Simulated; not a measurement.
# Starting-point dependence of the GW gap of Si3NiP4 (I-42m), part 2 of 2

How much of the starting functional survives in the G0W0 gap of Si3NiP4 (I-42m)?

G0W0 on several functionals, plane waves, PAW. Known limits of the many-body steps: not at the basis limit; no spin polarisation; d states lean on the start; coarse k mesh.

So far. Step 2 (G0W0 on LDA): The gap on the mesh goes from 0.29 eV to 0.50 eV, a correction of +0.20 eV. Between the two edge states, bare exchange in place of the xc potential would open the gap by 6.26 eV, and correlation takes back 6.06 eV.

In doubt: masses and optical values from hybrid runs of this build are listed as unsure (steps 3, 4), which bears on the screening that GW takes from such a start; one-shot GW on d or f shells is unsure, so the values of those runs are not to be relied on.

### 3. G0W0 on HSE06

One-shot GW remembers its start. Another functional's orbitals and levels show by how much.

This step: G0W0 on HSE06, plane waves, PAW.

The input, input.yaml:

```yaml
crystal:
  lattice:
    - [-2.5799, 2.5799, 5.175]
    - [2.5799, -2.5799, 5.175]
    - [2.5799, 2.5799, -5.175]
  atoms:
    - { symbol: Si, position: [0.5, 0.5, 0.0] }
    - { symbol: Si, position: [0.25, 0.75, 0.5] }
    - { symbol: Si, position: [0.75, 0.25, 0.5] }
    - { symbol: Ni, position: [0.0, 0.0, 0.0] }
    - { symbol: P, position: [0.6386, 0.1242, 0.0] }
    - { symbol: P, position: [0.8758, 0.8758, 0.5144] }
    - { symbol: P, position: [0.1242, 0.6386, 0.0] }
    - { symbol: P, position: [0.3614, 0.3614, 0.4856] }
kpoints:
  mp_grid: { grid: [4, 4, 4] }
hamiltonian:
  xc: hse06
scf:
  occupations: { method: fixed }
gw:
  n_empty_bands: 1091
  ecut_chi: 230.0
  qp_bands: [v2, c2]
  qp_kpoints: band_edges
  screening: { model: contour_deformation }
```

The run is started by

```console
> dft run input.yaml --threads 3 --pin off --max-ram 92160MiB --backend cuda --events-out ev --progress --plain --runs-dir out --devices 1 --max-vram 13GiB
```

Numbers of over 12 decimals in the logs are rounded to 6 here.

What it wrote:

```text
GPUs: using 1 of 1 available (devices: 1).
[...]
davidson cushion auto → on  (no smearing: the cushion is to keep the highest requested band from converging to the state above it; pin scf.eigensolver.cushion to override)
[...]
GPU FFT provider: cuFFT
GPU libraries: cuBLAS 13.8.2, cuFFT 12.4.0, cuSOLVER 12.3.4
Crystal: 8 atoms, lattice volume = 137.777 Å³
Basis set: ecut = 420 eV, 2705 PW (Γ)
Bands: 33, of which v1, the nominal top of the filled ones, is band 25 counted from 1 (24 counted from 0)
Symmetry: 8 space group operations
[...]
k-points: 13 of 64 (time reversal used)
[...]
GPU buffer pool allocated for 91125 grid points (all kernels)
[...]
SCF iter   1: F=—  HF=-10771.919093 eV  |F-HF|=—  |Δ(HF+E_count)|=         —  Δρ=5.34e-3  dr2=4.34e-2  ethr=1.77e-3  ⟨swp⟩=9.0  Hψ=2362  notcnv=0
[...]
SCF iter   4: F=—  HF=-10771.915889 eV  |F-HF|=—  |Δ(HF+E_count)|=   1.24e-3  Δρ=5.89e-4  dr2=2.83e-4  ethr=9.72e-7  ⟨swp⟩=4.0  Hψ=2188  notcnv=0
eigensolver tolerance schedule: the retry pair's looser diagonalisation over-reported the residual by 0.72 of it (diagonalisation noise at 0.75 of the residual, at the tolerance the schedule requests for it); recorded, not acted on — ethr = c·dr2/N_el stays at c = 1.0e-1
SCF iter   5: F=—  HF=-10771.915963 eV  |F-HF|=—  |Δ(HF+E_count)|=   7.36e-5  Δρ=1.82e-4  dr2=4.98e-5  ethr=5.66e-7  ⟨swp⟩=3.0  Hψ=1069  notcnv=0
SCF iter   6: F=-10771.915969 eV  HF=-10771.915969 eV  |F-HF|=1.63e-7  |Δ(HF+E_count)|=   5.70e-6  Δρ=3.91e-5  dr2=1.71e-6  ethr=9.95e-8  ⟨swp⟩=3.0  Hψ=1062  notcnv=0
[...]
Frozen-core exchange: fock
[...]
Internal energy: -10773.430915 eV  (E = F + TS)
E sigma→0 (E₀):  -10773.430915 eV
Fermi energy:    8.487303 eV
[...]
--- Band table (eV; the first three rows and the last of 13) ---
  k-point 0: bands = [... 21 lower, 6.4577, 8.1914, 8.4873, 8.4873, 9.5024, 9.8708, 11.4101, 11.4101, ... 1 higher]
  k-point 1: bands = [... 21 lower, 6.5415, 6.9367, 7.3605, 8.3786, 9.9592, 11.3058, 11.5227, 11.7742, ... 1 higher]
  k-point 2: bands = [... 21 lower, 6.6300, 7.6438, 8.1241, 8.1253, 9.8632, 10.6038, 10.8888, 11.8630, ... 1 higher]
  k-point 12: bands = [... 21 lower, 5.8172, 7.3986, 7.3986, 7.4639, 9.4301, 9.4639, 9.4639, 9.7125, ... 1 higher]
  guard bands above this table: 3 of the run's 33 bands. The solve was not asked for them (output.publish_guard_bands: true or output.eigenvalues: true publishes all)
[...]
0    24      8.4873   -23.2805     2.2357   -21.3155  0.7506     8.7571     8.7580  root
     0    25      8.4873   -23.2805     2.2357   -21.3155  0.7506     8.7571     8.7580  root
     0    26      9.5024   -14.4787    -2.5860   -17.2652  0.7693     9.7033     9.7030  root
     0    27      9.8708   -11.1971    -3.4690   -14.6989  0.7810     9.9036     9.9036  root
     1    24      7.3605   -25.6999     3.2672   -23.0021  0.7182     7.9233     7.9299  root
     1    25      8.3786   -23.4101     2.3601   -21.3490  0.7474     8.6765     8.6776  root
     1    26      9.9592    -9.2189    -3.7704   -12.9338  0.7844     9.9037     9.9036  root
     1    27     11.3058    -9.0624    -4.3297   -13.2528  0.7714    11.1669    11.1666  root
[...]
12    24      7.3986   -22.4483     2.7406   -20.0731  0.7330     7.7615     7.7639  root
    12    25      7.4639   -30.3733     4.1161   -27.0673  0.7018     8.2605     8.2740  root
    12    26      9.4301    -8.3958    -3.7811   -12.0896  0.7880     9.3429     9.3428  root
    12    27      9.4639   -13.1842    -2.8290   -16.1782  0.7734     9.6290     9.6288  root
[key lines of the parts left out:]
Free energy (F): -10773.430915 eV
```

The job ended after 3.8 min (1 × NVIDIA H100 80GB HBM3 (shared by 6 runs) with 3 threads of AMD EPYC 7R13 (Zen 3), shared host; peak memory 4.7 GiB).

Numbers from this step:

```
bands summed                                 : 1116
RPA ε∞ on this mesh (eigenvalues)            : 11.65, 11.65, 12.49
plane waves in the screening matrix          : 1065
q-points in the mesh                         : 64
G0W0 gap on the mesh                         : 0.5848 eV
k of the valence top                         : 0, 0, 0
k of the conduction bottom                   : -0.5, -0.5, -0.5
starting gap on the mesh                     : 0.9305 eV
Z at the valence top                         : 0.7506
Z at the conduction bottom                   : 0.7880
least direct G0W0 gap on the computed points : 0.9450 eV
```

Against the run with 4×4×4 mesh, 1091 empty bands, screening to 230 eV on LDA, the gap moves by +0.09 eV, while the start moved by +0.64 eV.

### 4. G0W0 on PBE0

This step: G0W0 on PBE0, plane waves, PAW.

input.yaml: that of step 3 with these lines changed.

```diff
@@ -17,3 +17,3 @@
 hamiltonian:
-  xc: hse06
+  xc: pbe0
 scf:
```

What it wrote:

```text
GPUs: using 1 of 1 available (devices: 1).
[...]
GPU FFT provider: cuFFT
GPU libraries: cuBLAS 13.8.2, cuFFT 12.4.0, cuSOLVER 12.3.4
Crystal: 8 atoms, lattice volume = 137.777 Å³
Basis set: ecut = 420 eV, 2705 PW (Γ)
Bands: 33, of which v1, the nominal top of the filled ones, is band 25 counted from 1 (24 counted from 0)
Symmetry: 8 space group operations
[...]
k-points: 13 of 64 (time reversal used)
[...]
1    26     10.2980    -9.1541    -3.7034   -12.5511  0.7993     9.9923     9.9915  root
     1    27     11.6566    -9.0204    -4.2367   -12.8760  0.7887    11.2771    11.2755  root
[...]
12    24      7.0492   -22.6572     2.6987   -20.5831  0.7533     7.6687     7.6737  root
    12    25      7.1160   -30.3086     4.0214   -27.3287  0.7248     8.1419     8.1575  root
    12    26      9.7628    -8.3195    -3.7190   -11.7026  0.8025     9.4278     9.4269  root
    12    27      9.7940   -12.8998    -2.8244   -15.6187  0.7903     9.6885     9.6884  root
[key lines of the parts left out:]
Free energy (F): -10774.788616 eV
Fermi energy:    8.162264 eV
```

The job ended after 6.8 min (1 × NVIDIA H100 80GB HBM3 (shared by 6 runs) with 3 threads; peak memory 4.5 GiB).

This step gave:

| Property | Result |
| --- | --- |
| bands summed | 1116 |
| RPA ε∞ on this mesh (eigenvalues) | 9.748, 9.748, 10.31 |
| plane waves in the screening matrix | 1065 |
| G0W0 gap on the mesh | 0.7531 eV |
| k of the valence top | 0, 0, 0 |
| k of the conduction bottom | -0.5, -0.5, -0.5 |
| starting gap on the mesh | 1.589 eV |
| least direct G0W0 gap on the computed points | 1.063 eV |

Against the run with 4×4×4 mesh, 1091 empty bands, screening to 230 eV on HSE06, the gap moves by +0.17 eV, while the start moved by +0.66 eV.

### 5. Side by side

All on the 4×4×4 mesh with 1091 empty bands and screening to 230 eV. Times are wall times on 1 × NVIDIA H100 80GB HBM3 (shared by 6 runs) with 3 threads of AMD EPYC 7R13 (Zen 3), shared host, good to a factor of about two.

```tsv
start	starting gap (eV)	shift (eV)	G0W0 gap (eV)	RPA ε∞ (harmonic mean)	Z (valence, conduction)	time
LDA	0.29	+0.20	0.50	19.38	0.72, 0.76	3.1 min
HSE06	0.93	−0.35	0.58	11.91	0.75, 0.79	3.8 min
PBE0	1.59	−0.84	0.75	9.93	0.77, 0.80	6.8 min
```

How the two edges are built up, in eV (the quasiparticle level is the starting level plus Σx plus Σc less Vxc):

```tsv
run	edge	start	Σx	Σc	Vxc	Z	QP
LDA	valence top	8.62	-23.50	2.28	-21.23	0.72	8.63
LDA	conduction bottom	8.91	-9.17	-3.78	-13.16	0.76	9.12
HSE06	valence top	8.49	-23.28	2.24	-21.32	0.75	8.76
HSE06	conduction bottom	9.43	-8.40	-3.78	-12.09	0.79	9.34
PBE0	valence top	8.16	-23.25	2.17	-21.59	0.77	8.67
PBE0	conduction bottom	9.76	-8.32	-3.72	-11.70	0.80	9.43
```

For a hybrid start, Vxc holds its share of exact exchange.

### 6. What came out

* G0W0@LDA: 0.50 eV (start 0.29 eV)
* G0W0@HSE06: 0.58 eV (start 0.93 eV)
* G0W0@PBE0: 0.75 eV (start 1.59 eV)
* known limits: not at the basis limit; no spin polarisation; d states lean on the start; coarse k mesh

**Reading.** The starting gaps span 1.29 eV and the G0W0 gaps 0.26 eV. Between LDA and PBE0, 0.26 eV of the 1.29 eV survives, 20 %. On HSE06 and PBE0 the correction is negative: that start lies above its own G0W0 value. The smallest correction, +0.20 eV, is on LDA, the start nearest to reproducing itself. Bands and cutoff are finite, so the gap is not at the basis limit. The miss can reach some tenths of an eV and take either sign; the mesh is an error of its own. The 4×4×4 mesh is coarse for this cell (its supercell is 25 Å along the shortest edge). The RPA ε∞ on it, from the LDA start, is 18.86 and 20.52; such meshes misread the long-range screening, most where the gap is narrow. The program warns that the mesh is coarse for exact exchange, which bears on the hybrid start's gap. The runs have no spin polarisation. For a closed low-spin shell that is the natural state; where a d or f shell is open it is a constraint, and the gap is then not the crystal's own. With d states at the gap, one-shot GW leans hard on its start.

[Paths, hosts, dates, memory and timing lines, banners, echoed tables and standing remarks are left out of the program output.]

[Logs are printed without paths, hosts, clocks, repeated set-up lines and the standing remarks that a program may print on its own settings, such as how far it seeks lower states.]

[Runs of the session that timed out or met a known fault of the program may be left out.]

[Cells called generated may have been cut or substituted from an entry of the Crystallography Open Database or the Materials Project.]

[Hosts, paths, dates, database ids (printed as entryN), source tags and the programs' standing remarks are cut or masked in the printed files.]
